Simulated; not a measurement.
**Preparing CaC2 (C2/m) as a host crystal**

Aim: the runs on the perfect crystal CaC2 (C2/m) that a defect calculation needs first.

Method: plane-wave PAW DFT, PBEsol; single point of the host's primitive cell on a dense mesh, in the first sound run; inputs show where later runs differ.

**1. The starting structure**

Symmetry: C2/m, No. 12, monoclinic system. Conventional cell: a = 7.071 Å, b = 3.778 Å, c = 7.345 Å, α = 90.00°, β = 106.87°, γ = 90.00°. Nearest to Ca lie 9 C at 2.54 to 2.89 Å. C has 1 C at 1.26 Å and 4 Ca at 2.58 to 2.73 Å nearest. C has 1 C at 1.26 Å and 5 Ca at 2.54 to 2.89 Å nearest. Farther neighbours are not listed.

**2. Primitive cell on a dense mesh**

A dense mesh gives the host's converged energy, against which the supercell's sampling is tested.

File dense/input.yaml:

```yaml
crystal:
  lattice:
    - [3.5354042139, -1.8888278909, 0.001531134]
    - [3.5354042139, 1.8888278909, 0.001531134]
    - [-2.134912464, 0.0, 7.0281280604]
  atoms:
    - { symbol: Ca, position: [0.7992875484, 0.7992875484, 0.7533820612] }
    - { symbol: Ca, position: [0.2007124516, 0.2007124516, 0.2466179388] }
    - { symbol: C, position: [0.0802550181, 0.0802550181, 0.5653837731] }
    - { symbol: C, position: [0.9197449819, 0.9197449819, 0.4346162269] }
    - { symbol: C, position: [0.4508750208, 0.4508750208, 0.058982712] }
    - { symbol: C, position: [0.5491249792, 0.5491249792, 0.941017288] }
basis:
  ecutwfc: 420
  xc_grid: 2
hamiltonian:
  xc: pbesol
kpoints:
  mp_grid: { grid: [8, 8, 4] }
scf:
  occupations: { method: fermi_dirac, width: 0.01 }
  max_iter: 80
```

Command:

```
$ dft run input.yaml --threads 4 --pin off --max-ram 7536MiB --backend cpu --events-out ev --progress --plain --runs-dir out
```

Numbers of over 12 decimals in the logs are rounded to 6 here.

The program printed:

```text
Engine: dft, x86_64-unknown-linux-gnu
Pseudopotentials: kind: paw
Pseudopotential: Ca, paw, valence charge 10, recommended cutoff 420 eV (normal), Ca.paw
Pseudopotential: C, paw, valence charge 4, recommended cutoff 420 eV (normal), C.paw
Functional definition: PBEsol
  exchange = pbesol_x
  correlation = pbesol_c
Crystal: 6 atoms, lattice volume = 93.877 Å³
Basis set: ecut = 420 eV, 1837 PW (Γ), exchange–correlation on 54×54×100 points (8 copies of the dense FFT grid, shifted against one another)
Bands: 24, of which v1, the nominal top of the filled ones, is band 18 counted from 1 (17 counted from 0)
Symmetry: 4 space group operations
Space group: C2/m (ITA 12), of the structure as read, at distance tolerance 4.5e-5 Å
k-points: 78 of 256
Non-local potential: Ca, projectors of the file, l = 0: 3, l = 1: 2, l = 2: 2
Non-local potential: C, projectors of the file, l = 0: 2, l = 1: 2, l = 2: 1
PAW form: soft (Blöchl's): semilocal exchange-correlation on the pseudo side does not see the compensation charge
PAW frozen core: Ca, regenerated for the run's functional, and the local potential with it (the file was generated under x = pbe(κ = 0.804, μ = 0.219515), c = pbe(β = 0.066725))
PAW frozen core: C, regenerated for the run's functional, and the local potential with it (the file was generated under x = pbe(κ = 0.804, μ = 0.219515), c = pbe(β = 0.066725))
PAW one-centre angular grid: Ca, 110 points (default); XC on 64 Gauss nodes
PAW one-centre angular grid: C, 110 points (default); XC on 64 Gauss nodes
Initial density: superposition of atomic densities (neutral atoms: chi_scale 0, normalization atom), corrected by the library's trained network
Initial wavefunctions: pseudopotential atomic-orbital guess
Functional: x = pbesol(κ = 0.804, μ = 0.123457), c = pbesol(β = 0.046)
SCF iter   1: F=—  HF=-4573.822370 eV  |F-HF|=—  |Δ(HF+E_count)|=         —  Δρ=6.30e-3  dr2=4.42e-2  ethr=1.77e-3  ⟨swp⟩=9.2  Hψ=11082  notcnv=0
preconditioner: auto → Resta (q_TF=auto, 2.325 Å⁻¹)  ε∞=3.2  [insulator: Δε(μ)=1.977 eV  Ē_g=14.762 eV  σ=0.010 eV  W_gap=1.00  n_scr=24 (ndim 8)  ℏωp=21.7 eV  f_vac=0.000  D(μ)=0.00/eV (n_scr^D=0)  ε∞_Penn≈3.2]
SCF iter   2: F=—  HF=-4573.812339 eV  |F-HF|=—  |Δ(HF+E_count)|=   1.00e-2  Δρ=2.36e-3  dr2=5.90e-3  ethr=1.23e-4  ⟨swp⟩=2.0  Hψ=3417  notcnv=0  defer=130
SCF iter   3: F=—  HF=-4573.811983 eV  |F-HF|=—  |Δ(HF+E_count)|=   3.56e-4  Δρ=5.72e-4  dr2=3.02e-4  ethr=1.64e-5  ⟨swp⟩=2.0  Hψ=2730  notcnv=0  defer=52
automatic band count: iteration 3 solves 23 bands in place of 24: the levels show a gap, and the empty bands left out lie too high to hold charge; the band table lists the bands solved (type scf.n_extra_bands for more)
SCF iter   4: F=—  HF=-4573.812100 eV  |F-HF|=—  |Δ(HF+E_count)|=   1.17e-4  Δρ=1.01e-4  dr2=1.32e-5  ethr=8.39e-7  ⟨swp⟩=3.0  Hψ=3256  notcnv=0  defer=52
SCF iter   5: F=—  HF=-4573.812102 eV  |F-HF|=—  |Δ(HF+E_count)|=   2.07e-6  Δρ=3.09e-5  dr2=1.01e-6  ethr=3.68e-8  ⟨swp⟩=2.0  Hψ=2443  notcnv=0  defer=52
SCF iter   6: F=—  HF=-4573.812102 eV  |F-HF|=—  |Δ(HF+E_count)|=   2.38e-7  Δρ=9.36e-6  dr2=1.01e-7  ethr=2.78e-10  ⟨swp⟩=3.0  Hψ=4134  notcnv=0
SCF iter   7: F=-4573.812102 eV  HF=-4573.812102 eV  |F-HF|=1.77e-9  |Δ(HF+E_count)|=   3.02e-8  Δρ=2.44e-6  dr2=6.73e-9  ethr=2.78e-10  ⟨swp⟩=2.0  Hψ=3478  notcnv=0
SCF 1 converged in 7 iterations: F = -4573.812102 eV  dr2 = 6.73e-9
  greatest PAW one-centre occupation: 0.996 electrons in one spin orbital (limit 2), on the Ca atom at site 1 (counted from 0), in its partial waves of l = 0
SCF converged after 7 iterations
Free energy (F): -4573.812102 eV
Harris-Foulkes:  -4573.812102 eV  (|F-HF|=1.77e-9)
Internal energy: -4573.812102 eV  (E = F + TS)
E sigma→0 (E₀):  -4573.812102 eV
Fermi energy:    5.529857 eV
--- Per-component energies (eV) ---
  E_band       = -296.534397
  E_kinetic    = 901.450221
  E_local      = -1904.681038  (includes V_loc(G=0)·N_el)
  E_nonlocal   = 241.697673
  E_hartree    = 596.489764
  E_xc         = -459.075297
  E_vxc        = -573.243332  (∫ρ·V_xc dr)
  E_paw        = -2053.446313  (= ΣΔE_a)
  E_vpaw       = -154.737252  (= ΣTr[D̂ρ^β])
  E_aug_tail   = 0.000015  (compensation charges beyond the density's cutoff)
  E_ewald      = -1896.569120
  E_core_change = 0.321991  (= ΣΔE_core)
  E_smearing   = -0.000000  (= −TS)
  E_closure    = -0.000000  (closes the sum)
  Σ components = -4573.812102   (vs F -4573.812102, Δ=0.00e0)
```

The job ended after 0.72 s (4 threads of AMD EPYC 9R45, shared host; peak memory 0.47 GiB).

The column dr2 measures how far the density is from self-consistency, as an energy; F and HF (Harris–Foulkes) agree once it is small.

**3. Self-consistent run**

This step: plane-wave PAW DFT, PBEsol; single point of the defect-free supercell, a test of its k-points.

System of this step: CaC2 (C2/m). The cell holds 48 atoms: 16 Ca and 32 C. Cell: a = 12.181 Å, b = 9.385 Å, c = 12.181 Å, α = 99.2°, β = 143.9°, γ = 95.2°.

File pristine.sampling/input.yaml:

```yaml
crystal:
  lattice:
    - [-9.2057208918, 3.7776557817, 7.0250657923]
    - [4.9358959638, -3.7776557817, 7.0311903284]
    - [9.2057208918, 3.7776557817, -7.0250657923]
  atoms:
    - { symbol: Ca, position: [0.1266910306, 0.0263348048, 0.3996437742] }
    - { symbol: Ca, position: [0.1266910306, 0.5263348048, 0.8996437742] }
    - { symbol: Ca, position: [0.3766910306, 0.2763348048, 0.8996437742] }
    - { symbol: Ca, position: [0.3766910306, 0.7763348048, 0.3996437742] }
    - { symbol: Ca, position: [0.6266910306, 0.0263348048, 0.8996437742] }
    - { symbol: Ca, position: [0.6266910306, 0.5263348048, 0.3996437742] }
    - { symbol: Ca, position: [0.8766910306, 0.2763348048, 0.3996437742] }
    - { symbol: Ca, position: [0.8766910306, 0.7763348048, 0.8996437742] }
    - { symbol: Ca, position: [0.1233089694, 0.2236651952, 0.1003562258] }
    - { symbol: Ca, position: [0.1233089694, 0.7236651952, 0.6003562258] }
    - { symbol: Ca, position: [0.3733089694, 0.4736651952, 0.6003562258] }
    - { symbol: Ca, position: [0.3733089694, 0.9736651952, 0.1003562258] }
    - { symbol: Ca, position: [0.6233089694, 0.2236651952, 0.6003562258] }
    - { symbol: Ca, position: [0.6233089694, 0.7236651952, 0.1003562258] }
    - { symbol: Ca, position: [0.8733089694, 0.4736651952, 0.1003562258] }
    - { symbol: Ca, position: [0.8733089694, 0.9736651952, 0.6003562258] }
    - { symbol: C, position: [0.0326918865, 0.0728193956, 0.540127509] }
    - { symbol: C, position: [0.0326918865, 0.5728193956, 0.040127509] }
    - { symbol: C, position: [0.2826918865, 0.3228193956, 0.040127509] }
    - { symbol: C, position: [0.2826918865, 0.8228193956, 0.540127509] }
    - { symbol: C, position: [0.5326918865, 0.0728193956, 0.040127509] }
    - { symbol: C, position: [0.5326918865, 0.5728193956, 0.540127509] }
    - { symbol: C, position: [0.7826918865, 0.3228193956, 0.540127509] }
    - { symbol: C, position: [0.7826918865, 0.8228193956, 0.040127509] }
    - { symbol: C, position: [0.2173081135, 0.1771806044, 0.959872491] }
    - { symbol: C, position: [0.2173081135, 0.6771806044, 0.459872491] }
    - { symbol: C, position: [0.4673081135, 0.4271806044, 0.459872491] }
    - { symbol: C, position: [0.4673081135, 0.9271806044, 0.959872491] }
    - { symbol: C, position: [0.7173081135, 0.1771806044, 0.459872491] }
    - { symbol: C, position: [0.7173081135, 0.6771806044, 0.959872491] }
    - { symbol: C, position: [0.9673081135, 0.4271806044, 0.959872491] }
    - { symbol: C, position: [0.9673081135, 0.9271806044, 0.459872491] }
    - { symbol: C, position: [0.029491356, 0.2549288664, 0.2254375104] }
    - { symbol: C, position: [0.029491356, 0.7549288664, 0.7254375104] }
    - { symbol: C, position: [0.279491356, 0.0049288664, 0.2254375104] }
    - { symbol: C, position: [0.279491356, 0.5049288664, 0.7254375104] }
    - { symbol: C, position: [0.529491356, 0.2549288664, 0.7254375104] }
    - { symbol: C, position: [0.529491356, 0.7549288664, 0.2254375104] }
    - { symbol: C, position: [0.779491356, 0.0049288664, 0.7254375104] }
    - { symbol: C, position: [0.779491356, 0.5049288664, 0.2254375104] }
    - { symbol: C, position: [0.220508644, 0.4950711336, 0.7745624896] }
    - { symbol: C, position: [0.220508644, 0.9950711336, 0.2745624896] }
    - { symbol: C, position: [0.470508644, 0.2450711336, 0.7745624896] }
    - { symbol: C, position: [0.470508644, 0.7450711336, 0.2745624896] }
    - { symbol: C, position: [0.720508644, 0.4950711336, 0.2745624896] }
    - { symbol: C, position: [0.720508644, 0.9950711336, 0.7745624896] }
    - { symbol: C, position: [0.970508644, 0.2450711336, 0.2745624896] }
    - { symbol: C, position: [0.970508644, 0.7450711336, 0.7745624896] }
basis:
  ecutwfc: 420
  xc_grid: 2
hamiltonian:
  xc: pbesol
kpoints:
  mp_grid: { grid: [1, 1, 1] }
scf:
  occupations: { method: fermi_dirac, width: 0.01 }
  max_iter: 80
```

The program printed:

```text
[...]
Crystal: 48 atoms, lattice volume = 751.014 Å³
Basis set: ecut = 420 eV, 14701 PW (Γ), exchange–correlation on 180×128×180 points (8 copies of the dense FFT grid, shifted against one another)
Bands: 192, of which v1, the nominal top of the filled ones, is band 144 counted from 1 (143 counted from 0)
Symmetry: 32 space group operations
[...]
k-points: 1
[...]
SCF iter   1: F=—  HF=-36590.134950 eV  |F-HF|=—  |Δ(HF+E_count)|=         —  Δρ=6.39e-3  dr2=3.16e-1  ethr=1.77e-3  ⟨swp⟩=6.0  Hψ=763  notcnv=0  defer=16
[...]
SCF iter   7: F=-36590.065355 eV  HF=-36590.065355 eV  |F-HF|=1.34e-8  |Δ(HF+E_count)|=   2.63e-7  Δρ=2.31e-6  dr2=4.58e-8  ethr=2.61e-10  ⟨swp⟩=3.0  Hψ=299  notcnv=0
SCF 1 converged in 7 iterations: F = -36590.065355 eV  dr2 = 4.58e-8
[...]
SCF converged after 7 iterations
Free energy (F): -36590.065355 eV
[...]
Internal energy: -36590.065355 eV  (E = F + TS)
E sigma→0 (E₀):  -36590.065355 eV
Fermi energy:    5.933146 eV
[...]
```

Elapsed: 1.1 s, on 4 threads; peak memory 0.95 GiB.

Numbers from this step:

```yaml
energy_over_dense_mesh: 0.008989 eV/atom
```

**4. Defect free supercell relaxed from its symmetric sites**

This cell, the one that will hold the defects, is built from the relaxed host. Its coarser k-points can move the atoms a little, so it is relaxed from the symmetric sites, as the reference for the test of stability.

This step: plane-wave PAW DFT, PBEsol; relaxation of the defect-free supercell from its symmetric sites.

pristine.symmetric/input.yaml, as its differences from pristine.sampling/input.yaml of step 3:

```diff
@@ -64 +64,12 @@
   max_iter: 80
+output:
+  forces: true
+relax:
+  f_tol: 0.01
+  max_steps: 60
+  escape_saddle: false
+checkpoint:
+  write: "../pristine.symmetric.run"
+  compress: false
+  write_wavefunctions: false
+  write_every: 100000
```

The program printed:

```text
[... repeated set-up lines and file paths are left out, and long positions are rounded to six places ...]
[...]
Crystal: 48 atoms, lattice volume = 751.014 Å³
Basis set: ecut = 420 eV, 14701 PW (Γ), exchange–correlation on 180×128×180 points (8 copies of the dense FFT grid, shifted against one another)
Bands: 192, of which v1, the nominal top of the filled ones, is band 144 counted from 1 (143 counted from 0)
Symmetry: 32 space group operations
[...]
k-points: 1
[...]
SCF iter   1: F=—  HF=-36590.134949 eV  |F-HF|=—  |Δ(HF+E_count)|=         —  Δρ=6.39e-3  dr2=3.16e-1  ethr=1.77e-3  ⟨swp⟩=6.0  Hψ=763  notcnv=0  defer=16
[...]
SCF iter   6: F=-36590.065355 eV  HF=-36590.065355 eV  |F-HF|=5.28e-8  |Δ(HF+E_count)|=   1.02e-6  Δρ=1.05e-5  dr2=1.03e-6  ethr=8.68e-10  ⟨swp⟩=4.0  Hψ=548  notcnv=0
SCF 1 converged in 6 iterations: F = -36590.065355 eV  dr2 = 1.03e-6
[...]
relax step   1: F+E_penalty+E_count = -36590.06535484 eV  Δ(F+E_penalty+E_count) = +0.000e0 eV  max|allowed force component| = 3.867e-2 eV/Å  Δτ_max = 0.0000 Å  (6 SCF iters, dr2 threshold 2.50e-6 eV, accepted)
[... the SCF cycles and remarks between the steps are left out from here to the last step ...]
relax step   2: F+E_penalty+E_count = -36590.06264363 eV  Δ(F+E_penalty+E_count) = +2.711e-3 eV  max|allowed force component| = 7.523e-2 eV/Å  Δτ_max = 0.0150 Å  (6 SCF iters, rejected (line search))
SCF iter   1: F=—  HF=-36590.068637 eV  |F-HF|=—  |Δ(HF+E_count)|=         —  Δρ=7.15e-4  dr2=2.98e-3  ethr=1.17e-5  ⟨swp⟩=5.0  Hψ=388  notcnv=0  defer=43
[...]
SCF iter   6: F=-36590.067911 eV  HF=-36590.067911 eV  |F-HF|=2.57e-9  |Δ(HF+E_count)|=   3.41e-8  Δρ=7.89e-7  dr2=4.77e-9  ethr=3.47e-11  ⟨swp⟩=4.0  Hψ=518  notcnv=0
SCF 3 converged in 6 iterations: F = -36590.067911 eV  dr2 = 4.77e-9
relax step   3: F+E_penalty+E_count = -36590.06791148 eV  Δ(F+E_penalty+E_count) = -2.557e-3 eV  max|allowed force component| = 6.887e-3 eV/Å  Δτ_max = 0.0071 Å  (6 SCF iters, accepted)
SCF converged after 6 iterations
Free energy (F): -36590.067911 eV
[...]
Internal energy: -36590.067911 eV  (E = F + TS)
E sigma→0 (E₀):  -36590.067911 eV
Fermi energy:    5.932544 eV
[...]
--- Forces (eV/Å), atoms counted from 1 ---
  atom   1  Ca     0.00403855    -0.00000000    -0.00268490
  atom   2  Ca     0.00403855    -0.00000000    -0.00268490
  atom   3  Ca     0.00403855    -0.00000000    -0.00268490
  atom   4  Ca     0.00403855    -0.00000000    -0.00268490
  atom   5  Ca     0.00403855    -0.00000000    -0.00268490
  atom   6  Ca     0.00403855    -0.00000000    -0.00268490
  atom   7  Ca     0.00403855    -0.00000000    -0.00268490
  atom   8  Ca     0.00403855    -0.00000000    -0.00268490
  atom   9  Ca    -0.00403855     0.00000000     0.00268490
  atom  10  Ca    -0.00403855     0.00000000     0.00268490
  atom  11  Ca    -0.00403855     0.00000000     0.00268490
  atom  12  Ca    -0.00403855     0.00000000     0.00268490
  atom  13  Ca    -0.00403855     0.00000000     0.00268490
  atom  14  Ca    -0.00403855     0.00000000     0.00268490
  atom  15  Ca    -0.00403855     0.00000000     0.00268490
  atom  16  Ca    -0.00403855     0.00000000     0.00268490
  atom  17  C     -0.00308560     0.00000000     0.00100723
  atom  18  C     -0.00308560     0.00000000     0.00100723
  atom  19  C     -0.00308560     0.00000000     0.00100723
  atom  20  C     -0.00308560     0.00000000     0.00100723
  atom  21  C     -0.00308560     0.00000000     0.00100723
  atom  22  C     -0.00308560     0.00000000     0.00100723
  atom  23  C     -0.00308560     0.00000000     0.00100723
  atom  24  C     -0.00308560     0.00000000     0.00100723
  atom  25  C      0.00308560    -0.00000000    -0.00100723
  atom  26  C      0.00308560    -0.00000000    -0.00100723
  atom  27  C      0.00308560    -0.00000000    -0.00100723
  atom  28  C      0.00308560    -0.00000000    -0.00100723
  atom  29  C      0.00308560    -0.00000000    -0.00100723
  atom  30  C      0.00308560    -0.00000000    -0.00100723
  atom  31  C      0.00308560    -0.00000000    -0.00100723
  atom  32  C      0.00308560    -0.00000000    -0.00100723
  atom  33  C      0.00687790    -0.00000000    -0.00688697
  atom  34  C      0.00687790    -0.00000000    -0.00688697
  atom  35  C      0.00687790    -0.00000000    -0.00688697
  atom  36  C      0.00687790    -0.00000000    -0.00688697
  atom  37  C      0.00687790    -0.00000000    -0.00688697
  atom  38  C      0.00687790    -0.00000000    -0.00688697
  atom  39  C      0.00687790    -0.00000000    -0.00688697
  atom  40  C      0.00687790    -0.00000000    -0.00688697
  atom  41  C     -0.00687790     0.00000000     0.00688697
  atom  42  C     -0.00687790     0.00000000     0.00688697
  atom  43  C     -0.00687790     0.00000000     0.00688697
  atom  44  C     -0.00687790     0.00000000     0.00688697
  atom  45  C     -0.00687790     0.00000000     0.00688697
  atom  46  C     -0.00687790     0.00000000     0.00688697
  atom  47  C     -0.00687790     0.00000000     0.00688697
  atom  48  C     -0.00687790     0.00000000     0.00688697
  max |Σ_I F_I| component: 9.54e-18 eV/Å
--- Relaxed structure (3 steps of the walk, 2 accepted, 0 SCFs on fresh bases) ---
  F+E_penalty+E_count = -36590.06791148 eV   max|allowed force component| = 6.887e-3 eV/Å
  atoms:
    - { symbol: Ca, position: [0.126999, 0.027134, 0.400135] }
    - { symbol: Ca, position: [0.126999, 0.527134, 0.900135] }
    - { symbol: Ca, position: [0.376999, 0.277134, 0.900135] }
    - { symbol: Ca, position: [0.376999, 0.777134, 0.400135] }
    - { symbol: Ca, position: [0.626999, 0.027134, 0.900135] }
    - { symbol: Ca, position: [0.626999, 0.527134, 0.400135] }
    - { symbol: Ca, position: [0.876999, 0.277134, 0.400135] }
    - { symbol: Ca, position: [0.876999, 0.777134, 0.900135] }
    - { symbol: Ca, position: [0.123001, 0.222866, 0.099865] }
    - { symbol: Ca, position: [0.123001, 0.722866, 0.599865] }
    - { symbol: Ca, position: [0.373001, 0.472866, 0.599865] }
    - { symbol: Ca, position: [0.373001, 0.972866, 0.099865] }
    - { symbol: Ca, position: [0.623001, 0.222866, 0.599865] }
    - { symbol: Ca, position: [0.623001, 0.722866, 0.099865] }
    - { symbol: Ca, position: [0.873001, 0.472866, 0.099865] }
    - { symbol: Ca, position: [0.873001, 0.972866, 0.599865] }
    - { symbol: C, position: [0.032692, 0.072822, 0.540130] }
    - { symbol: C, position: [0.032692, 0.572822, 0.040130] }
    - { symbol: C, position: [0.282692, 0.322822, 0.040130] }
    - { symbol: C, position: [0.282692, 0.822822, 0.540130] }
    - { symbol: C, position: [0.532692, 0.072822, 0.040130] }
    - { symbol: C, position: [0.532692, 0.572822, 0.540130] }
    - { symbol: C, position: [0.782692, 0.322822, 0.540130] }
    - { symbol: C, position: [0.782692, 0.822822, 0.040130] }
    - { symbol: C, position: [0.217308, 0.177178, 0.959870] }
    - { symbol: C, position: [0.217308, 0.677178, 0.459870] }
    - { symbol: C, position: [0.467308, 0.427178, 0.459870] }
    - { symbol: C, position: [0.467308, 0.927178, 0.959870] }
    - { symbol: C, position: [0.717308, 0.177178, 0.459870] }
    - { symbol: C, position: [0.717308, 0.677178, 0.959870] }
    - { symbol: C, position: [0.967308, 0.427178, 0.959870] }
    - { symbol: C, position: [0.967308, 0.927178, 0.459870] }
    - { symbol: C, position: [0.029297, 0.254529, 0.225232] }
    - { symbol: C, position: [0.029297, 0.754529, 0.725232] }
    - { symbol: C, position: [0.279297, 0.004529, 0.225232] }
    - { symbol: C, position: [0.279297, 0.504529, 0.725232] }
    - { symbol: C, position: [0.529297, 0.254529, 0.725232] }
    - { symbol: C, position: [0.529297, 0.754529, 0.225232] }
    - { symbol: C, position: [0.779297, 0.004529, 0.725232] }
    - { symbol: C, position: [0.779297, 0.504529, 0.225232] }
    - { symbol: C, position: [0.220703, 0.495471, 0.774768] }
    - { symbol: C, position: [0.220703, 0.995471, 0.274768] }
    - { symbol: C, position: [0.470703, 0.245471, 0.774768] }
    - { symbol: C, position: [0.470703, 0.745471, 0.274768] }
    - { symbol: C, position: [0.720703, 0.495471, 0.274768] }
    - { symbol: C, position: [0.720703, 0.995471, 0.774768] }
    - { symbol: C, position: [0.970703, 0.245471, 0.274768] }
    - { symbol: C, position: [0.970703, 0.745471, 0.774768] }
```

Elapsed: 3.3 s, on 4 threads; peak memory 0.97 GiB; 11 s of CPU time.

The steps of the relaxation:

```
step  energy less that of the first step (eV)  largest force component (eV/Å)
   1                                   0.0000                          0.0387
   2                                   0.0027                          0.0752
   3                                  -0.0026                          0.0069
```

Relaxation step 2 was tried and not accepted.

Forces are held to the 32 operations that the run works with; a distortion that breaks them can't arise in this run.

(Continued in part 2 of 2.)

[Logs are printed without paths, hosts, clocks, repeated set-up lines and the standing remarks that a program may print on its own settings, such as how far it seeks lower states.]

[Hosts, paths, dates, database ids (printed as entryN), source tags and the programs' standing remarks are cut or masked in the printed files.]

[Runs of the host that timed out are not shown.]

[For some hosts the program warned that the k-mesh of the response run may be too coarse for force constants and the static dielectric constant; such warnings are not always shown.]
